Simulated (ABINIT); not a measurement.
**Beyond one shot: Ca3BiN (Pm-3m)**

Aim: iterate the self-energy on Ca3BiN (Pm-3m) and follow the gap from cycle to cycle.

Calculated with ABINIT 10.8.3; LDA and many-body steps on it, plane waves.

This is a report of a sequence of runs, with most program output left out.

**1. Set-up**

The structure is cubic, space group Pm-3m (No. 221). The conventional cell has a = 4.888 Å, b = 4.888 Å, c = 4.888 Å, α = 90.00°, β = 90.00°, γ = 90.00°. Nearest to Ca lie 2 N at 2.44 Å. Nearest to Bi lie 12 Ca at 3.46 Å. Nearest to N lie 6 Ca at 2.44 Å. Farther neighbours and most contacts between anions are not listed.

The cell and positions come from the Crystallography Open Database and are kept as given unless a step says otherwise. Spin-orbit coupling is left out unless a step names it.

**2. Empty states on the mesh, 2×2×2 mesh, 116 bands**

This step: ABINIT 10.8.3; DFT, LDA, plane waves, norm-conserving pseudopotentials.

The sums over transitions need many empty states on a uniform mesh; this step solves for them.

run.abi reads:

```
acell 3*1.0 Angstrom
rprim 
  4.888400000000 0.000000000000 0.000000000000
  0.000000000000 4.888400000000 0.000000000000
  0.000000000000 0.000000000000 4.888400000000
ntypat 3
znucl 20 83 7
natom 5
typat 1 1 1 2 3
xred 
  0.000000000000 0.500000000000 0.500000000000
  0.500000000000 0.000000000000 0.500000000000
  0.500000000000 0.500000000000 0.000000000000
  0.000000000000 0.000000000000 0.000000000000
  0.500000000000 0.500000000000 0.500000000000
pp_dirpath "pseudos"
pseudos "Ca.upf, Bi.upf, N.upf"
ecut 36
ngkpt 2 2 2
nshiftk 1
shiftk 0 0 0
kptopt 1
chksymbreak 0
iscf -2
irdden 1
istwfk *1
nband 116
nbdbuf 10
tolwfr 1e-09
nstep 60
prtvol 0
indata_prefix "in"
outdata_prefix "out"
tmpdata_prefix "tmp"
```

Command:

```console
OMP_NUM_THREADS=1 mpirun -n 4 abinit run.abi > log
```

Run time: 30 s. Hardware: 4 MPI ranks of Arm Neoverse V2, shared host; peak memory 0.39 GiB; 2 min of CPU time.

This step gave:

| Property | Result |
| --- | --- |
| gap | 0.3380 eV |
| k of the valence top | 0, 0, 0 |
| k of the conduction bottom | 0, 0, 0 |
| least direct gap | 0.3380 eV |
| k points computed | 4 |
| lowest point of the top converged band, above the valence top | 31.21 eV |

On this mesh the gap is 0.338 eV.

The density comes from a self-consistent run that is not shown.

**3. Screening, 2×2×2 mesh, 106 bands, screening to 106.1 eV**

The RPA dielectric matrix is built and inverted for each q.

This step: RPA screening on LDA, plane waves, norm-conserving pseudopotentials.

run.abi, as its differences from that of step 2:

```diff
@@ -23,10 +23,11 @@
 chksymbreak 0
-iscf -2
-irdden 1
 istwfk *1
-nband 116
-nbdbuf 10
-tolwfr 1e-09
-nstep 60
-prtvol 0
+occopt 1
+irdwfk 1
+optdriver 3
+nband 106
+ecuteps 3.9
+inclvkb 2
+awtr 1
+symchi 1
 indata_prefix "in"
```

Run time: 23 s. Hardware: 4 MPI ranks; peak memory 1.2 GiB; 90 s of CPU time.

Numbers from this step:

* ε∞ with local fields, on this mesh, along the program's q direction: 300.8
* the same without local fields: 356.1
* plasma frequency: 26.16 eV
* plane waves in the screening matrix: 257

Local fields lower ε∞ by 16 %. The value itself is an artefact of the mesh, where one narrow direct gap carries too much weight.

**4. G0W0**

The self-energy is evaluated for the states that the input lists, and the levels follow from it, in one-shot runs by the linearised quasiparticle equation.

This step: G0W0 on LDA, plane waves, norm-conserving pseudopotentials.

run.abi, as its differences from that of step 3:

```diff
@@ -26,8 +26,15 @@
 irdwfk 1
-optdriver 3
+optdriver 4
 nband 106
+gwcalctyp 0
+ecutsigx 36
+symsigma 1
+nkptgw 1
+kptgw 
+  0.0000000000 0.0000000000 0.0000000000
+bdgw 
+  27 31
 ecuteps 3.9
-inclvkb 2
-awtr 1
-symchi 1
+irdscr 1
+ppmodel 1
 indata_prefix "in"
```

Run time: 5.3 s. Hardware: 4 MPI ranks; peak memory 0.79 GiB.

This step gave:

| Property | Result |
| --- | --- |
| G0W0 gap on the points computed | 0.8270 eV |
| starting gap on the mesh | 0.3380 eV |
| k of the valence top | 0, 0, 0 |
| k of the conduction bottom | 0, 0, 0 |
| Z at the valence top | 0.779 |
| Z at the conduction bottom | 0.804 |
| least direct G0W0 gap on the computed points | 0.8270 eV |

The gap on the mesh goes from 0.34 eV to 0.83 eV, a correction of +0.49 eV.

**5. evGW0, cycle 1**

This step: evGW0 on LDA, plane waves, norm-conserving pseudopotentials.

run.abi, as its differences from that of step 4:

```diff
@@ -28,10 +28,16 @@
 nband 106
-gwcalctyp 0
+gwcalctyp 10
 ecutsigx 36
 symsigma 1
-nkptgw 1
+nkptgw 4
 kptgw 
   0.0000000000 0.0000000000 0.0000000000
+  0.5000000000 0.0000000000 0.0000000000
+  0.5000000000 0.5000000000 0.0000000000
+  0.5000000000 0.5000000000 0.5000000000
 bdgw 
-  27 31
+  24 42
+  24 42
+  24 42
+  24 42
 ecuteps 3.9
```

The job ended after 40 s (4 MPI ranks; peak memory 1.6 GiB).

This step gave:

| Item | Value |
| --- | --- |
| quasiparticle gap on the mesh | 0.931 eV |
| gap of the density functional on the mesh | 0.3380 eV |
| k of the valence top | 0, 0, 0 |
| k of the conduction bottom | 0, 0, 0 |
| Z at the valence top | 0.779 |
| Z at the conduction bottom | 0.804 |
| least direct quasiparticle gap on the computed points | 0.931 eV |

Against G0W0 in ABINIT (2×2×2 mesh, 106 bands, screening to 106.1 eV, Godby-Needs plasmon pole), the gap moves by +0.104 eV. This first cycle still uses the starting levels; it takes the full correction, at all points of the mesh, and its linearised value is 0.827 eV.

**6. evGW0, cycle 2**

The corrected levels of the last cycle go back in.

run.abi, as its differences from that of step 5:

```diff
@@ -45,2 +45,3 @@
 ppmodel 1
+irdqps 1
 indata_prefix "in"
```

Elapsed: 39 s, on 4 MPI ranks; peak memory 1.6 GiB.

This step gave:

```yaml
quasiparticle_gap_on_the_mesh: 0.9270 eV
gap_of_the_density_functional_on_the_mesh: 0.3380 eV
k_of_the_valence_top: 0, 0, 0
k_of_the_conduction_bottom: 0, 0, 0
least_direct_quasiparticle_gap_on_the_computed_points: 0.9270 eV
```

Against the cycle before, the gap moves by −0.004 eV.

**7. Screening, 2×2×2 mesh, 106 bands, screening to 106.1 eV**

This step: RPA screening on LDA, plane waves, norm-conserving pseudopotentials.

run.abi, as its differences from that of step 6:

```diff
@@ -26,22 +26,13 @@
 irdwfk 1
-optdriver 4
+optdriver 3
 nband 106
+ecuteps 3.9
+inclvkb 2
+awtr 1
+symchi 1
 gwcalctyp 10
-ecutsigx 36
-symsigma 1
-nkptgw 4
-kptgw 
-  0.0000000000 0.0000000000 0.0000000000
-  0.5000000000 0.0000000000 0.0000000000
-  0.5000000000 0.5000000000 0.0000000000
-  0.5000000000 0.5000000000 0.5000000000
-bdgw 
-  24 42
-  24 42
-  24 42
-  24 42
-ecuteps 3.9
-irdscr 1
-ppmodel 1
-irdqps 1
+mbpt_sciss 0.751 eV
+nqptdm 1
+qptdm 
+  0 0 0
 indata_prefix "in"
```

The job ended after 16 s (4 MPI ranks; peak memory 1.2 GiB).

This step gave:

```yaml
eps_infinity_with_local_fields_on_this_mesh_along_the_program_s_q_direction: 119.0
the_same_without_local_fields: 129.7
plasma_frequency: 26.16 eV
plane_waves_in_the_screening_matrix: 257
```

This screening uses the functional's bands under a rigid shift, the mean opening of the cycle before.

**8. Screening, 2×2×2 mesh, 106 bands, screening to 106.1 eV**

This step: RPA screening on LDA from quasiparticle energies, plane waves, norm-conserving pseudopotentials.

run.abi, as its differences from that of step 7:

```diff
@@ -32,7 +32,9 @@
 symchi 1
+irdqps 1
 gwcalctyp 10
-mbpt_sciss 0.751 eV
-nqptdm 1
+nqptdm 3
 qptdm 
-  0 0 0
+  0.5000000000 0.0000000000 0.0000000000
+  0.5000000000 0.5000000000 0.0000000000
+  0.5000000000 0.5000000000 0.5000000000
 indata_prefix "in"
```

mrgscr.stdin reads:

```
2
merged
q0_SCR
out_SCR
1
```

Command:

```console
OMP_NUM_THREADS=1 mpirun -n 4 abinit run.abi > log; mrgscr < mrgscr.stdin
```

Wall time 9.9 s (4 MPI ranks); peak memory 1 GiB.

Numbers from this step:

```yaml
plasma_frequency: 26.16 eV
plane_waves_in_the_screening_matrix: 257
```

This screening reads the quasiparticle levels of the cycle before.

**9. evGW, cycle 1**

This step: evGW on LDA, plane waves, norm-conserving pseudopotentials.

run.abi, as its differences from that of step 8:

```diff
@@ -26,12 +26,10 @@
 irdwfk 1
-optdriver 3
+optdriver 4
 nband 106
-ecuteps 3.9
-inclvkb 2
-awtr 1
-symchi 1
-irdqps 1
 gwcalctyp 10
-nqptdm 3
-qptdm 
+ecutsigx 36
+symsigma 1
+nkptgw 4
+kptgw 
+  0.0000000000 0.0000000000 0.0000000000
   0.5000000000 0.0000000000 0.0000000000
@@ -39,2 +37,11 @@
   0.5000000000 0.5000000000 0.5000000000
+bdgw 
+  24 42
+  24 42
+  24 42
+  24 42
+ecuteps 3.9
+irdscr 1
+ppmodel 1
+irdqps 1
 indata_prefix "in"
```

Command:

```console
OMP_NUM_THREADS=1 mpirun -n 4 abinit run.abi > log
```

Elapsed: 41 s, on 4 MPI ranks; peak memory 1.6 GiB; 2.7 min of CPU time.

Numbers from this step:

- quasiparticle gap on the mesh: 1.045 eV
- gap of the density functional on the mesh: 0.3380 eV
- k of the valence top: 0, 0, 0
- k of the conduction bottom: 0, 0, 0
- least direct quasiparticle gap on the computed points: 1.045 eV

Against G0W0 in ABINIT (2×2×2 mesh, 106 bands, screening to 106.1 eV, Godby-Needs plasmon pole), the gap moves by +0.218 eV.

**10. Screening, 2×2×2 mesh, 106 bands, screening to 106.1 eV**

This step: RPA screening on LDA, plane waves, norm-conserving pseudopotentials.

run.abi, as its differences from that of step 9:

```diff
@@ -26,22 +26,13 @@
 irdwfk 1
-optdriver 4
+optdriver 3
 nband 106
+ecuteps 3.9
+inclvkb 2
+awtr 1
+symchi 1
 gwcalctyp 10
-ecutsigx 36
-symsigma 1
-nkptgw 4
-kptgw 
-  0.0000000000 0.0000000000 0.0000000000
-  0.5000000000 0.0000000000 0.0000000000
-  0.5000000000 0.5000000000 0.0000000000
-  0.5000000000 0.5000000000 0.5000000000
-bdgw 
-  24 42
-  24 42
-  24 42
-  24 42
-ecuteps 3.9
-irdscr 1
-ppmodel 1
-irdqps 1
+mbpt_sciss 0.894 eV
+nqptdm 1
+qptdm 
+  0 0 0
 indata_prefix "in"
```

Wall time 16 s (4 MPI ranks); peak memory 1.1 GiB; 62 s of CPU time.

Numbers from this step:

```
ε∞ with local fields, on this mesh, along the program's q direction : 107.5
the same without local fields                                       : 116.6
plasma frequency                                                    : 26.16 eV
plane waves in the screening matrix                                 : 257
```

This screening uses the functional's bands under a rigid shift, the mean opening of the cycle before.

**11. Screening, 2×2×2 mesh, 106 bands, screening to 106.1 eV**

This step: RPA screening on LDA from quasiparticle energies, plane waves, norm-conserving pseudopotentials.

run.abi, as its differences from that of step 10:

```diff
@@ -32,7 +32,9 @@
 symchi 1
+irdqps 1
 gwcalctyp 10
-mbpt_sciss 0.894 eV
-nqptdm 1
+nqptdm 3
 qptdm 
-  0 0 0
+  0.5000000000 0.0000000000 0.0000000000
+  0.5000000000 0.5000000000 0.0000000000
+  0.5000000000 0.5000000000 0.5000000000
 indata_prefix "in"
```

mrgscr.stdin is that of step 8.

Command:

```console
OMP_NUM_THREADS=1 mpirun -n 4 abinit run.abi > log; mrgscr < mrgscr.stdin
```

It took 8.5 s on 4 MPI ranks; peak memory 1 GiB; 34 s of CPU time.

This step gave:

```
plasma frequency                    : 26.16 eV
plane waves in the screening matrix : 257
```

This screening reads the quasiparticle levels of the cycle before.

**12. evGW, cycle 2**

This step: evGW on LDA, plane waves, norm-conserving pseudopotentials.

run.abi, as its differences from that of step 11:

```diff
@@ -26,12 +26,10 @@
 irdwfk 1
-optdriver 3
+optdriver 4
 nband 106
-ecuteps 3.9
-inclvkb 2
-awtr 1
-symchi 1
-irdqps 1
 gwcalctyp 10
-nqptdm 3
-qptdm 
+ecutsigx 36
+symsigma 1
+nkptgw 4
+kptgw 
+  0.0000000000 0.0000000000 0.0000000000
   0.5000000000 0.0000000000 0.0000000000
@@ -39,2 +37,11 @@
   0.5000000000 0.5000000000 0.5000000000
+bdgw 
+  24 42
+  24 42
+  24 42
+  24 42
+ecuteps 3.9
+irdscr 1
+ppmodel 1
+irdqps 1
 indata_prefix "in"
```

Command:

```console
OMP_NUM_THREADS=1 mpirun -n 4 abinit run.abi > log
```

Wall time 38 s (4 MPI ranks); peak memory 1.5 GiB.

Numbers from this step:

* quasiparticle gap on the mesh: 1.058 eV
* gap of the density functional on the mesh: 0.3380 eV
* k of the valence top: 0, 0, 0
* k of the conduction bottom: 0, 0, 0
* least direct quasiparticle gap on the computed points: 1.058 eV

Against the cycle before, the gap moves by +0.013 eV.

**13. Screening, 2×2×2 mesh, 106 bands, screening to 106.1 eV**

This step: RPA screening on LDA, plane waves, norm-conserving pseudopotentials.

run.abi, as its differences from that of step 12:

```diff
@@ -26,22 +26,13 @@
 irdwfk 1
-optdriver 4
+optdriver 3
 nband 106
+ecuteps 3.9
+inclvkb 2
+awtr 1
+symchi 1
 gwcalctyp 10
-ecutsigx 36
-symsigma 1
-nkptgw 4
-kptgw 
-  0.0000000000 0.0000000000 0.0000000000
-  0.5000000000 0.0000000000 0.0000000000
-  0.5000000000 0.5000000000 0.0000000000
-  0.5000000000 0.5000000000 0.5000000000
-bdgw 
-  24 42
-  24 42
-  24 42
-  24 42
-ecuteps 3.9
-irdscr 1
-ppmodel 1
-irdqps 1
+mbpt_sciss 0.900 eV
+nqptdm 1
+qptdm 
+  0 0 0
 indata_prefix "in"
```

It took 15 s on 4 MPI ranks; peak memory 1.1 GiB.

This step gave:

- ε∞ with local fields, on this mesh, along the program's q direction: 107.1
- the same without local fields: 116.1
- plasma frequency: 26.16 eV
- plane waves in the screening matrix: 257

This screening uses the functional's bands under a rigid shift, the mean opening of the cycle before.

**14. Screening, 2×2×2 mesh, 106 bands, screening to 106.1 eV**

This step: RPA screening on LDA from quasiparticle energies, plane waves, norm-conserving pseudopotentials.

run.abi, as its differences from that of step 13:

```diff
@@ -32,7 +32,9 @@
 symchi 1
+irdqps 1
 gwcalctyp 10
-mbpt_sciss 0.900 eV
-nqptdm 1
+nqptdm 3
 qptdm 
-  0 0 0
+  0.5000000000 0.0000000000 0.0000000000
+  0.5000000000 0.5000000000 0.0000000000
+  0.5000000000 0.5000000000 0.5000000000
 indata_prefix "in"
```

mrgscr.stdin is that of step 11.

Command:

```console
OMP_NUM_THREADS=1 mpirun -n 4 abinit run.abi > log; mrgscr < mrgscr.stdin
```

Elapsed: 8.5 s, on 4 MPI ranks; peak memory 1 GiB; 34 s of CPU time.

Numbers from this step:

- plasma frequency: 26.16 eV
- plane waves in the screening matrix: 257

This screening reads the quasiparticle levels of the cycle before.

**15. evGW, cycle 3**

This step: evGW on LDA, plane waves, norm-conserving pseudopotentials.

run.abi, as its differences from that of step 14:

```diff
@@ -26,12 +26,10 @@
 irdwfk 1
-optdriver 3
+optdriver 4
 nband 106
-ecuteps 3.9
-inclvkb 2
-awtr 1
-symchi 1
-irdqps 1
 gwcalctyp 10
-nqptdm 3
-qptdm 
+ecutsigx 36
+symsigma 1
+nkptgw 4
+kptgw 
+  0.0000000000 0.0000000000 0.0000000000
   0.5000000000 0.0000000000 0.0000000000
@@ -39,2 +37,11 @@
   0.5000000000 0.5000000000 0.5000000000
+bdgw 
+  24 42
+  24 42
+  24 42
+  24 42
+ecuteps 3.9
+irdscr 1
+ppmodel 1
+irdqps 1
 indata_prefix "in"
```

Command:

```console
OMP_NUM_THREADS=1 mpirun -n 4 abinit run.abi > log
```

Run time: 39 s. Hardware: 4 MPI ranks; peak memory 1.6 GiB; 2.6 min of CPU time.

This step gave:

```yaml
quasiparticle_gap_on_the_mesh: 1.058 eV
gap_of_the_density_functional_on_the_mesh: 0.3380 eV
k_of_the_valence_top: 0, 0, 0
k_of_the_conduction_bottom: 0, 0, 0
least_direct_quasiparticle_gap_on_the_computed_points: 1.058 eV
```

Against the cycle before, the gap moves by +0.000 eV.

**16. The runs together**

Times are wall times on 4 MPI ranks of Arm Neoverse V2, shared host, good to a factor of about two. A run's time includes the screening step that it read.

```csv
run,mesh,bands,screening cutoff (eV),DFT gap (eV),gap on the mesh (eV),direct (eV),ε∞ used,time
G0W0,2×2×2,106,106.1,0.338,0.827,0.827,300.76,28 s
"evGW0, cycle 1",2×2×2,106,106.1,0.338,0.931,0.931,300.76,63 s
"evGW0, cycle 2",2×2×2,106,106.1,0.338,0.927,0.927,300.76,62 s
"evGW, cycle 1",2×2×2,106,106.1,0.338,1.045,1.045,118.97,67 s
"evGW, cycle 2",2×2×2,106,106.1,0.338,1.058,1.058,107.53,63 s
"evGW, cycle 3",2×2×2,106,106.1,0.338,1.058,1.058,107.10,63 s
```

**17. Summary of results**

| Quantity | Value |
| --- | --- |
| G0W0 | 0.827 eV |
| evGW0, cycle 1 | 0.931 eV |
| evGW0, cycle 2 | 0.927 eV |
| evGW, cycle 1 | 1.045 eV |
| evGW, cycle 2 | 1.058 eV |
| evGW, cycle 3 | 1.058 eV |
| known limits | not at the basis limit; model gap, bands may invert with spin-orbit coupling; screening runs away on this mesh; no spin-orbit coupling; coarse k mesh |

In words: Only the bands that the input lists are updated; the others, empty or deep, keep the functional's energies or take a rigid shift. The evGW loop starts from the last levels of evGW0, so its cycles and time come on top of those. evGW0 ends at 0.93 eV, +0.10 eV from G0W0, after 2 cycles that took 80 s beside the first screening; the last moved the gap by 0.004 eV. evGW ends at 1.06 eV, +0.23 eV from G0W0, after 3 cycles that took 3.2 min beside the first screening; the last moved the gap by 0.000 eV. Bands and cutoff are finite, so the gap is not at the basis limit. The miss can reach some tenths of an eV and take either sign; the mesh is an error of its own. The 2×2×2 mesh is coarse for this cell, which bears on the long-range parts of exchange and screening. Where an edge is built on 6p states of lead, bismuth or thallium, scalar-relativistic gaps usually stand too wide, by a few tenths to over one eV. With atoms this heavy and so narrow a gap, spin-orbit coupling can invert the bands. These scalar-relativistic gaps are then model values, not to be set against experiment, and a spin-orbit change taken from DFT can't simply be added. On this mesh the RPA ε∞ passes 90, more than nearly any semiconductor shows; a coarse mesh does this where one point with a narrow direct gap carries much weight. The screening is then too strong, and the G0W0 gap should not be taken as the material's. In the updated screening the q = 0 part is built from Kohn-Sham bands under a rigid shift, the other q from the quasiparticle levels.

[Paths, hosts, dates, memory and timing lines, banners, echoed tables and standing remarks are left out of the program output.]

[Logs are printed without paths, hosts, clocks, repeated set-up lines and the standing remarks that a program may print on its own settings, such as how far it seeks lower states.]

[Runs of the session that timed out or met a known fault of the program may be left out.]

[Hosts, paths, dates, database ids (printed as entryN), source tags and the programs' standing remarks are cut or masked in the printed files.]

[G0W0 gaps are taken among the corrected bands and points alone; a level outside them can change the order at an edge.]

[Where the unnamed code stands beside ABINIT at settings called matched, ABINIT's density can come from a denser mesh and the files from another edition; pairs whose starting gaps differed by over 0.03 eV were left out, so agreement reads better than it is.]
